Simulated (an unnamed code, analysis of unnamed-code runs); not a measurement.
# Migration in Li5SbO5 (C2/m): V_Li hop (2.7 Å), charge −1, part 3 of 3

Aim: the barrier of one jump in Li5SbO5 (C2/m) at charge −1: V_Li hop (2.7 Å). The model is a cell of 44 host atoms with 1 Li taken out; Li is the atom that moves.

unnamed code; plane-wave PAW DFT, PBEsol; nudged elastic band between two relaxed defect structures at fixed charge in a uniform background.

So far, barrier forward (eV): step 4 (nudged elastic band, charge −1) 0.897.

**5. Single point at the top of the path, PBEsol**

A single point at the top of the band gives the levels near the gap and the populations there.

This step: plane-wave PAW DFT, PBEsol; single point of a defect supercell on a structure of the PBEsol path.

Input file qm1.top.probe/input.yaml:

```yaml
crystal:
  lattice:
    - [-1.88092548, 4.02857629, 5.48682517]
    - [7.79159554, 0.0, 5.48255517]
    - [9.67252101, 4.02857629, -0.00426999]
  atoms:
    - { symbol: Li, position: [0.18539849, 0.46055422, 0.31448812] }
    - { symbol: Li, position: [0.18359312, 0.47619515, 0.81364311] }
[... 4 atom lines left out ...]
    - { symbol: Li, position: [0.7745889, 0.74111871, 0.24471302] }
[... 4 atom lines left out ...]
    - { symbol: Li, position: [0.40436452, 0.74225022, 0.07518489] }
[... 2 atom lines left out ...]
    - { symbol: Li, position: [0.92111591, 0.22249562, 0.58556865] }
[... 2 atom lines left out ...]
    - { symbol: Li, position: [0.69462308, 0.39774047, 0.2855793] }
[... 2 atom lines left out ...]
    - { symbol: Sb, position: [0.00392264, -0.00631135, 0.50181745] }
    - { symbol: Sb, position: [0.49701842, 0.49953506, -0.00530098] }
[... 1 atom line left out ...]
    - { symbol: O, position: [0.34401401, 0.49090745, 0.15249994] }
[... 2 atom lines left out ...]
    - { symbol: O, position: [0.84912656, 0.98298684, 0.66113808] }
[... 2 atom lines left out ...]
    - { symbol: O, position: [0.7617405, 0.24517216, 0.2376009] }
[... 5 atom lines left out ...]
    - { symbol: O, position: [0.09764377, 0.21514234, 0.43578807] }
[... 2 atom lines left out ...]
    - { symbol: O, position: [0.56470396, 0.74749447, 0.90847117] }
[... 2 atom lines left out ...]
    - { symbol: O, position: [0.67403142, 0.51918886, 0.35239388] }
    - { symbol: O, position: [0.65762588, 0.51752624, 0.83601805] }
total_charge: -1
basis:
  ecutwfc: 420
  xc_grid: 2
hamiltonian:
  xc: pbesol
kpoints:
  mp_grid: { grid: [1, 1, 1], shift: [0.25, 0.25, 0.25] }
scf:
  occupations: { method: fixed }
  max_iter: 60
output:
  forces: true
  eigenvalues: true
  eigenstates: { localisation: true }
  populations: true
  write_density: true
  write_potential: true
  volumetric_format: npy
  elf: true
checkpoint:
  write: "../qm1.top.probe.run"
  compress: false
  write_wavefunctions: false
  write_every: 100000
```

On the command line:

```console
$ dft run input.yaml --threads 4 --pin off --max-ram 7536MiB --backend cpu --events-out ev --progress --plain --runs-dir out
```

Numbers of over 12 decimals in the logs are rounded to 6 here.

Output:

```text
[...]
Crystal: 43 atoms, lattice volume = 427.540 Å³
Basis set: ecut = 420 eV, 8367 PW (Γ), exchange–correlation on 96×128×144 points (8 copies of the dense FFT grid, shifted against one another)
Bands: 162, of which v1, the nominal top of the filled ones, is band 119 counted from 1 (118 counted from 0)
Symmetry: 1 space group operations
[...]
k-points: 1
[...]
SCF iter   1: F=—  HF=-40729.729477 eV  |F-HF|=—  |Δ(HF+E_count)|=         —  Δρ=1.99e-2  dr2=1.30e0  ethr=1.77e-3  ⟨swp⟩=5.0  Hψ=573  notcnv=0  defer=41
[...]
SCF iter  11: F=-40729.302324 eV  HF=-40729.302324 eV  |F-HF|=1.36e-8  |Δ(HF+E_count)|=   1.48e-8  Δρ=1.08e-6  dr2=6.01e-9  ethr=4.20e-11  ⟨swp⟩=8.0  Hψ=831  notcnv=0
SCF 1 converged in 11 iterations: F = -40729.302324 eV  dr2 = 6.01e-9
[...]
SCF converged after 11 iterations
Free energy (F): -40729.302324 eV
[...]
[... 2 atoms left out ...]
  atom  30  O      0.00343875     0.00487302    -0.00100929
  [... 5 atoms left out ...]
  atom  36  O     -0.00137435     0.00162281     0.00134197
[...]
atom  39  O      0.00035829     0.00213858    -0.00119925
[...]
atom  42  O      0.00160533     0.01121833     0.00346530
  [... 1 atom left out ...]
  max |Σ_I F_I| component: 3.74e-5 eV/Å
--- Band table (eV) ---
[...]
--- Löwdin populations: 43 sites ---
  site symbol       q [e]
     0     Li      2.2619
     1     Li      2.2579
[...]
11     Li      2.2612
[...]
14     Li      2.2666
[...]
17     Li      2.2325
[...]
20     Sb     12.8988
[...]
23      O      7.0773
[...]
26      O      7.0863
  [... 2 atoms left out ...]
    29      O      7.0061
  [... 5 atoms left out ...]
    35      O      7.0695
  [... 2 atoms left out ...]
    38      O      7.0713
  [... 2 atoms left out ...]
    41      O      7.0817
  [... 1 atom left out ...]
  spilling = 0.009612 (of n_electrons = 238.000000)
[key lines of the parts left out:]
Fermi energy:    4.813151 eV
```

Wall time 7.4 s (4 threads of Arm Neoverse V1, shared host); peak memory 0.75 GiB; 27 s of CPU time.

Numbers from this step:

| Property | Result |
| --- | --- |
| free energy | -40729.3023 eV |

From eigenstates.tsv, first k-point; energies on the run's zero. The participation number counts the atoms that a state is spread over, of 43; bands count from 0.

| spin | band | energy (eV) | occupation | participation | largest share on | share |
| --- | --- | --- | --- | --- | --- | --- |
| both | 113 | 4.453 | 2.00 | 18.6 | O38 | 0.11 |
| both | 114 | 4.493 | 2.00 | 15.8 | O27 | 0.11 |
| both | 115 | 4.534 | 2.00 | 19.5 | O38 | 0.10 |
| both | 116 | 4.586 | 2.00 | 14.8 | O36 | 0.11 |
| both | 117 | 4.752 | 2.00 | 14.2 | O38 | 0.13 |
| both | 118 | 4.813 | 2.00 | 10.1 | O33 | 0.23 |
| both | 119 | 8.521 | 0.00 | 31.9 | Sb22 | 0.07 |
| both | 120 | 9.118 | 0.00 | 24.6 | Sb20 | 0.08 |
| both | 121 | 9.961 | 0.00 | 25.3 | Li6 | 0.08 |
| both | 122 | 10.141 | 0.00 | 27.4 | Sb20 | 0.09 |
| both | 123 | 10.278 | 0.00 | 23.8 | Li7 | 0.09 |

Under PBEsol at one point at (¼, ¼, ¼), the highest filled state is spread over 10 of 43 atoms, and the lowest empty one, 3.71 eV above it, is spread over 32 of 43 atoms.

Valence electrons by atom (Löwdin), nearest atoms first, with the excess over far atoms of the same element, which can also hold differences between inequivalent host sites (the log counts sites from 0):

| atom | distance from the centre (Å) | electrons | excess |
| --- | --- | --- | --- |
| Li18 | 0.17 | 2.232 | -0.028 |
| O42 | 1.57 | 7.082 | 0.006 |
| O30 | 1.99 | 7.006 | -0.070 |
| Li15 | 2.27 | 2.267 | 0.006 |
| Li12 | 2.36 | 2.261 | 0.001 |
| O24 | 2.50 | 7.077 | 0.001 |
| O27 | 2.53 | 7.086 | 0.010 |
| O39 | 2.56 | 7.071 | -0.005 |

ELF in the bc plane at fractional x = 0.700, through the centre, with atoms of Li and O within 0.45 Å of it. It is the smooth field of the valence electrons, not physical close to the nuclei.

Ten even steps from '0' (0.12 × 1e-1) to '9' (9.52 × 1e-1), each cell a mean:
```
000000002566421147774100000
023210000588874114777400000
036764100278877511367510551
215888741037877861013420498
822787886103787884021010059
640388568620147887138500002
000047778851001466415970122
531003678862000012210372035
764200135653100000000000026
676520001222102320000000003
356641001111112566310122100
013442002343211378852012210
000111001577641147885200110
000000000478876214787400000
002321000048867730367620440
202566412733775873013420498
811588861696378886100110059
630278887259616888312100002
000037878722511466413510122
520003677872000012210220145
764100246774100000000000036
676410012443201221000000013
245420000111101355200011000
012210001221111257641001100
```
Columns run along b (9.5 Å), rows up along c (10.5 Å). Atoms in or near the plane, at fractional coordinates: Li at (0.97, 0.32), Li at (0.97, 0.82), Li at (0.76, 0.75), Li at (0.40, 0.29), O at (0.25, 0.24), O at (0.23, 0.77), O at (0.52, 0.35), O at (0.52, 0.84).

Valence density in the bc plane at fractional x = 0.700, through the centre, with atoms of Li and O within 0.45 Å of it. It is the smooth field of the valence electrons, not physical close to the nuclei.

Ten steps, logarithmic in the rise over the least value, from '0' (0.0 e/Å³) to '9' (6.3 e/Å³), each cell a mean:
```
001111112344432123432100000
012221111356753212443211100
113443211247887421233322663
513576531125799742122222699
842479864112478863354211279
752258997410135664368731125
221125898631012343237872122
321002467642101222112564123
332100134543211221100011112
233210012333212232100000001
122221001222222344311000000
001211001333322345532111000
000010001345542234554211100
000000001257875323454321110
001121002236998631234323663
411343324775799863112222698
841356643798568874221111379
751247875489834665345301126
221125788545641233335531122
321112578753110011111431123
333101246654210000000000012
233210113444211110000000001
123321011233221222100000000
011221111233221233320000000
```
Columns run along b (9.5 Å), rows up along c (10.5 Å). Atoms in or near the plane, at fractional coordinates: Li at (0.97, 0.32), Li at (0.97, 0.82), Li at (0.76, 0.75), Li at (0.40, 0.29), O at (0.25, 0.24), O at (0.23, 0.77), O at (0.52, 0.35), O at (0.52, 0.84).

Electrostatic potential energy in the bc plane at fractional x = 0.700, through the centre, with atoms of Li and O within 0.45 Å of it. With pseudopotentials it is smooth inside the atoms' cores, unlike the true potential.

Ten even steps from '_' (-29 eV) to '@' (11 eV), each cell a mean:
```
@@@@@@@@%%##%%%%@@@@@@%%%%%%@@@@@@@@@@@@@@@@@@@@@@@@@@
@@@@@@@@@@%%##%%%%@@%%++==##@@@@@@@@@@@@@@@@%%####%%@@
@@@@@@@@@@@@%%%%%%@@@@==____++%%@@@@@@@@@@@@@@**====**
++%%@@%%++++%%@@@@@@@@%%--____==%%%%%%%%@@@@@@%%==....
..**%%@@--__..++@@@@@@@@%%==__..**%%##++++%%@@@@##--__
--==##@@%%..____==@@@@@@@@@@##++##@@%%==::--##@@@@%%++
######%%@@##::____##@@@@@@%%%%%%@@@@@@##--..--##@@@@@@
@@@@@@@@@@@@%%++--++%%@@@@@@%%%%%%@@@@@@%%++--++%%@@@@
@@@@@@@@@@@@@@@@%%%%%%@@@@@@%%%%##%%@@@@@@%%####%%@@@@
@@@@@@@@@@@@@@@@@@%%%%%%%%@@@@@@%%%%@@@@@@@@@@%%%%@@@@
@@@@@@@@@@@@@@@@@@@@%%%%%%%%@@@@@@@@@@@@@@@@@@@@@@@@@@
@@@@@@@@@@@@@@@@@@@@@@%%%%%%@@@@@@@@%%@@@@@@@@@@@@@@@@
@@@@@@@@@@@@@@@@@@@@@@####%%@@@@@@@@%%%%@@@@@@@@@@@@@@
@@@@@@@@@@@@@@%%@@@@%%==..--%%@@@@@@@@@@@@@@%%%%##%%@@
@@@@@@@@@@@@@@%%**##%%**____..##@@@@@@@@@@@@@@**====##
**%%@@@@@@@@@@%%++::==##++____..##@@@@@@@@@@@@%%==....
::**@@@@@@####%%##::__::****::__==%%%%##%%@@@@@@##--__
--==##@@@@++..--##**::__::##%%####%%%%**++**%%@@@@%%++
####%%@@@@%%::__..####++--++%%@@@@@@@@##====**%%@@@@@@
@@@@@@@@@@@@%%--__--%%%%%%##%%@@@@@@@@@@##++++##@@@@@@
@@@@@@@@@@@@@@%%**++##%%@@@@@@@@@@@@@@@@@@%%####%%@@@@
@@@@@@@@@@@@@@@@@@%%%%%%%%@@@@@@@@@@@@@@@@@@@@%%%%@@@@
@@@@@@@@@@@@@@@@@@%%%%%%%%@@@@@@@@@@@@@@@@@@@@@@@@@@@@
@@@@@@@@%%%%@@@@@@@@@@%%%%%%@@@@@@@@@@@@@@@@@@@@@@@@@@
```
Columns run along b (9.5 Å; values clipped at the 3rd and 97th percentile), rows up along c (10.5 Å). Atoms in or near the plane, at fractional coordinates: Li at (0.97, 0.32), Li at (0.97, 0.82), Li at (0.76, 0.75), Li at (0.40, 0.29), O at (0.25, 0.24), O at (0.23, 0.77), O at (0.52, 0.35), O at (0.52, 0.84).

The distance between the highest filled and the lowest empty level goes from 3.68 eV at the start to 3.71 eV at the top.

**6. Outcome**

```
barrier forward                         : 0.90 eV
barrier backward                        : 0.69 eV
end less start                          : 0.21 eV
hop length                              : 2.66 Å
band iterations, as the log counts them : 17
```

The top of the band lies 0.90 eV above the start and 0.69 eV above the end. With an assumed prefactor of 1e13 per second it gives one hop a second along this one path at about 350 K; whether such hops link up through the crystal wasn't checked. At the top Li18 stands 1.73 Å from its nearest O, 0.17 Å closer than at the start. No image-charge correction is applied; it largely cancels along a path if the charge stays localised alike. Limits: one k-point off the zone centre stands for the whole zone; periodic copies of the defect are only 7.1 Å apart; spin–orbit coupling, which can matter with heavy atoms, is left out.

[Logs are printed without paths, hosts, clocks, repeated set-up lines and the standing remarks that a program may print on its own settings, such as how far it seeks lower states.]

[Hosts, paths, dates, database ids (printed as entryN), source tags and the programs' standing remarks are cut or masked in the printed files.]
